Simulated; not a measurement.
## Moving the knobs of a GW run on MgF2 (Sellaite)

Aim: change settings of a G0W0 run on MgF2 (Sellaite) and see what moves.

Calculated with an electronic-structure code; G0W0 on PBE, plane waves, PAW.

### 1. Starting point

The structure is tetragonal, space group P4_2/mnm (No. 136). Conventional cell: a = 4.625 Å, b = 4.625 Å, c = 3.052 Å, α = 90.00°, β = 90.00°, γ = 90.00°. Mg has 6 F at 1.98 to 2.00 Å nearest. Nearest to F lie 3 Mg at 1.98 to 2.00 Å. Farther neighbours and most contacts between anions are not listed.

The cell and positions come from the Crystallography Open Database and are kept as given unless a step says otherwise. The default PAW set here is soft_2. Its files were made with PBE.

### 2. The base run: 4×4×6 mesh, 194 empty bands, screening to 120 eV

G0W0 replaces the xc potential by the self-energy, built once from these orbitals. Only a window of levels is corrected, while the sums run over the empty bands that the input names.

Contents of input.yaml:

```yaml
crystal:
  lattice:
    - [4.625, 0.0, 0.0]
    - [0.0, 4.625, 0.0]
    - [0.0, 0.0, 3.052]
  atoms:
    - { symbol: Mg, position: [0.0, 0.0, 0.0] }
    - { symbol: Mg, position: [0.5, 0.5, 0.5] }
    - { symbol: F, position: [0.303, 0.303, 0.0] }
    - { symbol: F, position: [0.197, 0.803, 0.5] }
    - { symbol: F, position: [0.697, 0.697, 0.0] }
    - { symbol: F, position: [0.803, 0.197, 0.5] }
kpoints:
  mp_grid: { grid: [4, 4, 6] }
hamiltonian:
  xc: pbe
scf:
  occupations: { method: fixed }
gw:
  n_empty_bands: 194
  ecut_chi: 120
  qp_bands: [v2, c2]
  qp_kpoints: band_edges
  screening: { model: contour_deformation }
```

The run is started by

```sh
> dft run input.yaml --threads 3 --pin off --max-ram 92160MiB --backend cuda --events-out ev --progress --plain --runs-dir out --devices 1 --max-vram 13GiB
```

Numbers of over 12 decimals in the logs are rounded to 6 here.

What it wrote:

```text
GPUs: using 1 of 1 available (devices: 1).
Engine: dft, x86_64-unknown-linux-gnu
Pseudopotentials: kind: paw
Pseudopotential: Mg, paw, valence charge 10, recommended cutoff 420 eV (normal), Mg.paw
Pseudopotential: F, paw, valence charge 7, recommended cutoff 420 eV (normal), F.paw
Functional definition: PBE
  parameter kappa = 0.804
  parameter beta = 0.066725
  exchange = pbe_x(kappa = kappa, mu = beta*pi^2/3)
  correlation = pbe_c(beta = beta)
device memory: the entry about to start is reckoned to put 0.8 GiB on a device that reports 59.2 GiB free (of which the cap on the GPU budget leaves the run 13.0 GiB)
GPU FFT provider: cuFFT
GPU libraries: cuBLAS 13.8.2, cuFFT 12.4.0, cuSOLVER 12.3.4
Crystal: 6 atoms, lattice volume = 65.284 Å³
Basis set: ecut = 420 eV, 1259 PW (Γ)
Bands: 30, of which v1, the nominal top of the filled ones, is band 24 counted from 1 (23 counted from 0)
Symmetry: 16 space group operations
Space group: P42/mnm (ITA 136), of the structure as read, at distance tolerance 4.0e-5 Å
k-points: 24 of 96
Non-local potential: Mg, projectors of the file, l = 0: 3, l = 1: 2, l = 2: 1
Non-local potential: F, projectors of the file, l = 0: 2, l = 1: 2, l = 2: 1
PAW form: soft (Blöchl's): semilocal exchange-correlation on the pseudo side does not see the compensation charge
PAW one-centre angular grid: Mg, 110 points (default); XC on 64 Gauss nodes
PAW one-centre angular grid: F, 110 points (default); XC on 64 Gauss nodes
Initial density: superposition of atomic densities (neutral atoms: chi_scale 0, normalization atom), corrected by the library's trained network
Initial wavefunctions: pseudopotential atomic-orbital guess
GPU buffer pool allocated for 24576 grid points (all kernels)
GPU transforms: local potential and band sums: pruned to the plane-wave sphere, on 32×32×24
Functional: x = pbe(κ = 0.804, μ = 0.219515), c = pbe(β = 0.066725)
SCF iter   1: F=—  HF=-7091.069828 eV  |F-HF|=—  |Δ(HF+E_count)|=         —  Δρ=6.77e-4  dr2=1.87e-4  ethr=1.77e-3  ⟨swp⟩=4.0  Hψ=2965  notcnv=0  defer=83
preconditioner: auto → Resta (q_TF=auto, 2.592 Å⁻¹)  ε∞=2.7  [insulator: Δε(μ)=7.128 eV  Ē_g=19.745 eV  n_scr=18 (ndim 8)  ℏωp=26.0 eV  f_vac=0.092  ε∞_Penn≈2.7]
SCF iter   2: F=—  HF=-7091.070166 eV  |F-HF|=—  |Δ(HF+E_count)|=   3.38e-4  Δρ=3.87e-4  dr2=7.58e-5  ethr=3.90e-7  ⟨swp⟩=2.1  Hψ=1522  notcnv=0  defer=94
SCF iter   3: F=—  HF=-7091.070336 eV  |F-HF|=—  |Δ(HF+E_count)|=   1.70e-4  Δρ=1.53e-4  dr2=1.05e-5  ethr=1.58e-7  ⟨swp⟩=2.0  Hψ=1036  notcnv=0  defer=94
SCF iter   4: F=—  HF=-7091.070333 eV  |F-HF|=—  |Δ(HF+E_count)|=   2.16e-6  Δρ=3.47e-5  dr2=7.08e-7  ethr=2.19e-8  ⟨swp⟩=2.0  Hψ=1043  notcnv=0  defer=94
[...]
E_xc         = -380.941260
  E_vxc        = -488.810297  (∫ρ·V_xc dr)
  E_paw        = -1387.886649  (= ΣΔE_a)
  E_vpaw       = -320.713834  (= ΣTr[D̂ρ^β])
  E_aug_tail   = 0.008348  (compensation charges beyond the density's cutoff)
  E_ewald      = -3399.564823
  E_smearing   = -0.000000  (= −TS)
  E_closure    = 0.000000  (closes the sum)
  Σ components = -7091.070335   (vs F -7091.070335, Δ=0.00e0)
--- Band table (eV; the first three rows and the last of 24) ---
  k-point 0: bands = [... 20 lower, 1.7170, 2.1202, 2.1202, 2.4395, 9.5742, 14.7310, 14.7310, 16.2111, ... 2 higher]
  k-point 1: bands = [... 20 lower, 1.2334, 2.0289, 2.0289, 2.3048, 10.3702, 15.3341, 15.3341, 16.5084, ... 2 higher]
  k-point 2: bands = [... 20 lower, 0.8512, 1.7869, 1.7869, 1.9039, 12.1960, 16.0854, 16.6421, 16.6421, ... 2 higher]
  k-point 23: bands = [... 20 lower, 1.8323, 1.8323, 1.9617, 1.9617, 15.7851, 15.7851, 15.7922, 15.7922, ... 2 higher]
--- G₀W₀: contour deformation, 6 samples at zero and on the imaginary axis and 3 off it, 96 q-points, 194 empty bands' worth ---
  eigenvalues of the whole cell's RPA ε∞ on this k-mesh (on a slab, of 1 + 4πα/V) = 1.9321, 1.9321, 1.9644; static W/v taken at q = 0 is 0.514683
  bands read: the sum over 218 bands ends inside a degenerate multiplet in 2 slots, whose members it reads at an even weight; the widest, k=0: bands 218 to 219 (counted from 1) at 1/2 each
  gw.qp_kpoints: band_edges: 13 of 24 stored k-points solved, in 1 pass; an edge of the gap read off the rows below is read off those points alone
    valence top: of the k-points left out ik 18 came nearest to being solved in a further pass, in band 23 (counted from 1, as in the quasiparticle table): it holds the edge there only if its correction is more favourable than any solved in that band by at least 0.490 eV; those differ by 0.171 eV
    conduction bottom: of the k-points left out ik 2 came nearest to being solved in a further pass, in band 25 (counted from 1, as in the quasiparticle table): it holds the edge there only if its correction is more favourable than any solved in that band by at least 2.622 eV; those differ by 0.580 eV
    ik  band        ε_KS         Σx   Σc(E_QP)       V_xc       Z   E_QP_lin       E_QP  E_QP is
     0    23      2.1202   -32.2763     5.2990   -24.3674  0.8204    -0.5441    -0.4897  root
     0    24      2.4395   -32.4744     5.4245   -24.4210  0.8186    -0.2457    -0.1893  root
     0    25      9.5742    -7.4917    -3.1387   -12.1034  0.8946    11.0555    11.0472  root
     0    26     14.7310    -5.7051    -3.4860   -10.8392  0.8891    16.3927    16.3792  root
     1    23      2.0289   -32.1382     5.3124   -24.1901  0.8199    -0.6632    -0.6068  root
     1    24      2.3048   -32.2454     5.4207   -24.1658  0.8184    -0.4126    -0.3540  root
     1    25     10.3702    -8.3238    -3.0695   -12.9784  0.8899    11.9652    11.9553  root
     1    26     15.3341    -6.1629    -3.4952   -11.4038  0.8850    17.0958    17.0798  root
[...]
23    23      1.9617   -31.9679     5.3424   -23.9432  0.8192    -0.7803    -0.7205  root
    23    24      1.9617   -31.9679     5.3424   -23.9432  0.8192    -0.7803    -0.7205  root
    23    25     15.7851    -7.2288    -3.7781   -13.0602  0.8860    17.8604    17.8384  root
    23    26     15.7851    -7.2288    -3.7781   -13.0602  0.8860    17.8604    17.8384  root
[key lines of the parts left out:]
SCF converged after 6 iterations
Free energy (F): -7091.070335 eV
Fermi energy:    2.439549 eV
```

It took 16 s on 1 × NVIDIA H100 80GB HBM3 (shared by 6 runs) with 3 threads of AMD EPYC 7R13 (Zen 3), shared host; peak memory 1.3 GiB; 20 s of CPU time.

This step gave:

- bands summed: 218
- RPA ε∞ on this mesh (eigenvalues): 1.932, 1.932, 1.964
- plane waves in the screening matrix: 189
- q-points in the mesh: 96
- G0W0 gap on the mesh: 11.24 eV
- k of the valence top: 0, 0, 0
- k of the conduction bottom: 0, 0, 0
- starting gap on the mesh: 7.135 eV
- Z at the valence top: 0.8186
- Z at the conduction bottom: 0.8946
- least direct G0W0 gap on the computed points: 11.24 eV

The gap on the mesh goes from 7.13 eV to 11.24 eV, a correction of +4.10 eV. Between the two edge states, bare exchange in place of the xc potential would open the gap by 12.67 eV, and correlation takes back 8.56 eV.

### 3. Variant: low screening cutoff

input.yaml: that of step 2 with these lines changed.

```diff
@@ -13,3 +13,3 @@
 kpoints:
-  mp_grid: { grid: [4, 4, 6] }
+  mp_grid: { grid: [4, 4, 4] }
 hamiltonian:
@@ -20,3 +20,3 @@
   n_empty_bands: 194
-  ecut_chi: 120
+  ecut_chi: 25
   qp_bands: [v2, c2]
```

What it wrote:

```text
GPUs: using 1 of 1 available (devices: 1).
[...]
GPU FFT provider: cuFFT
GPU libraries: cuBLAS 13.8.2, cuFFT 12.4.0, cuSOLVER 12.3.4
Crystal: 6 atoms, lattice volume = 65.284 Å³
Basis set: ecut = 420 eV, 1259 PW (Γ)
Bands: 30, of which v1, the nominal top of the filled ones, is band 24 counted from 1 (23 counted from 0)
[... 1 set-up line as in the run before ...]
[...]
k-points: 18 of 64
[...]
GPU buffer pool allocated for 24576 grid points (all kernels)
[...]
SCF iter   1: F=—  HF=-7091.069299 eV  |F-HF|=—  |Δ(HF+E_count)|=         —  Δρ=6.96e-4  dr2=1.91e-4  ethr=1.77e-3  ⟨swp⟩=4.0  Hψ=2098  notcnv=0  defer=62
[...]
SCF iter   6: F=-7091.069436 eV  HF=-7091.069436 eV  |F-HF|=2.08e-9  |Δ(HF+E_count)|=   2.75e-7  Δρ=5.65e-6  dr2=8.94e-9  ethr=2.08e-10  ⟨swp⟩=7.9  Hψ=2020  notcnv=0
SCF 1 converged in 6 iterations: F = -7091.069436 eV  dr2 = 8.94e-9
[...]
NSCF: frozen V_eff on 18 k-points, pencils in batches of 32, up to order 120
[...]
NSCF: frozen V_eff on 18 k-points
G₀W₀ screening: q 1/18
[... further progress lines ...]
SCF converged after 6 iterations
Free energy (F): -7091.069436 eV
[...]
Internal energy: -7091.069436 eV  (E = F + TS)
E sigma→0 (E₀):  -7091.069436 eV
Fermi energy:    2.439706 eV
[...]
--- Band table (eV; the first three rows and the last of 18) ---
  k-point 0: bands = [... 20 lower, 1.7171, 2.1203, 2.1203, 2.4397, 9.5743, 14.7312, 14.7312, 16.2112, ... 2 higher]
[...]
0    26     14.7312    -5.6978    -3.5864   -10.8391  0.8901    16.2985    16.2861  root
     1    23      1.9215   -31.9690     4.1734   -23.9741  0.8608    -2.0273    -1.9001  root ?
     1    24      2.1366   -31.9509     4.2158   -23.8390  0.8599    -1.8947    -1.7595  root ?
     1    25     11.2089    -8.8139    -3.2911   -13.5799  0.8938    12.6933    12.6837  root
     1    26     15.9636    -6.5281    -3.6651   -11.8825  0.8854    17.6694    17.6529  root
     2    23      1.5896   -31.3355     4.2996   -23.1396  0.8565    -2.4503    -2.3067  root ?
     2    24      1.5896   -31.3355     4.2996   -23.1396  0.8565    -2.4503    -2.3067  root ?
     2    25     14.3105    -8.8818    -3.5399   -14.1809  0.8861    16.0868    16.0698  root
     2    26     14.3105    -8.8818    -3.5399   -14.1809  0.8861    16.0868    16.0698  root
     3    23      2.0780   -32.1740     4.1388   -24.2275  0.8619    -1.8533    -1.7298  root ?
     3    24      2.2939   -32.2208     4.1874   -24.1569  0.8610    -1.7135    -1.5826  root ?
     3    25     10.3159    -8.2670    -3.2646   -12.9171  0.8960    11.7094    11.7014  root
     3    26     13.7436    -7.6676    -3.5108   -12.8073  0.8892    15.3862    15.3725  root
[...]
13    23      1.9511   -31.8832     4.2201   -23.7960  0.8596    -2.0496    -1.9161  root ?
    13    24      1.9511   -31.8832     4.2201   -23.7960  0.8596    -2.0496    -1.9161  root ?
    13    25     13.5258    -8.7910    -3.4793   -13.9617  0.8883    15.2321    15.2172  root
    13    26     13.5258    -8.7910    -3.4793   -13.9617  0.8883    15.2321    15.2172  root
    17    23      1.9619   -31.9700     4.1870   -23.9432  0.8606    -2.0070    -1.8779  root ?
    17    24      1.9619   -31.9700     4.1870   -23.9432  0.8606    -2.0070    -1.8779  root ?
    17    25     15.7852    -7.2283    -3.7140   -13.0602  0.8883    17.9280    17.9030  root
    17    26     15.7852    -7.2283    -3.7140   -13.0602  0.8883    17.9280    17.9030  root
```

It took 16 s on 1 × NVIDIA H100 80GB HBM3 (shared by 6 runs) with 3 threads; peak memory 1.1 GiB; 18 s of CPU time.

Against the base:

```csv
setting,base,variant
mesh,4×4×6,4×4×4
screening cutoff (eV),120,25
```

```csv
quantity,variant,base
starting gap on the mesh,7.135,7.135
G0W0 gap on the mesh,12.341,11.237
least direct G0W0 gap on the computed points,12.341,11.237
Z at the valence top,0.862,0.819
Z at the conduction bottom,0.898,0.895
```

### 4. Results

| Item | Value |
| --- | --- |
| base | 11.24 eV, 16 s |
| low screening cutoff | 12.34 eV, 16 s |

**Reading.** Low screening cutoff: the gap moves by +1.10 eV; such settings are too crude to quote. The variant differs from the base in mesh and screening cutoff together, so the change can't be laid to one of them. All runs here use a coarse mesh and modest cutoffs; they test settings and are not final values.

[Paths, hosts, dates, memory and timing lines, banners, echoed tables and standing remarks are left out of the program output.]

[Logs are printed without paths, hosts, clocks, repeated set-up lines and the standing remarks that a program may print on its own settings, such as how far it seeks lower states.]

[Runs of the session that timed out or met a known fault of the program may be left out.]

[Cells called generated may have been cut or substituted from an entry of the Crystallography Open Database or the Materials Project.]

[Hosts, paths, dates, database ids (printed as entryN), source tags and the programs' standing remarks are cut or masked in the printed files.]
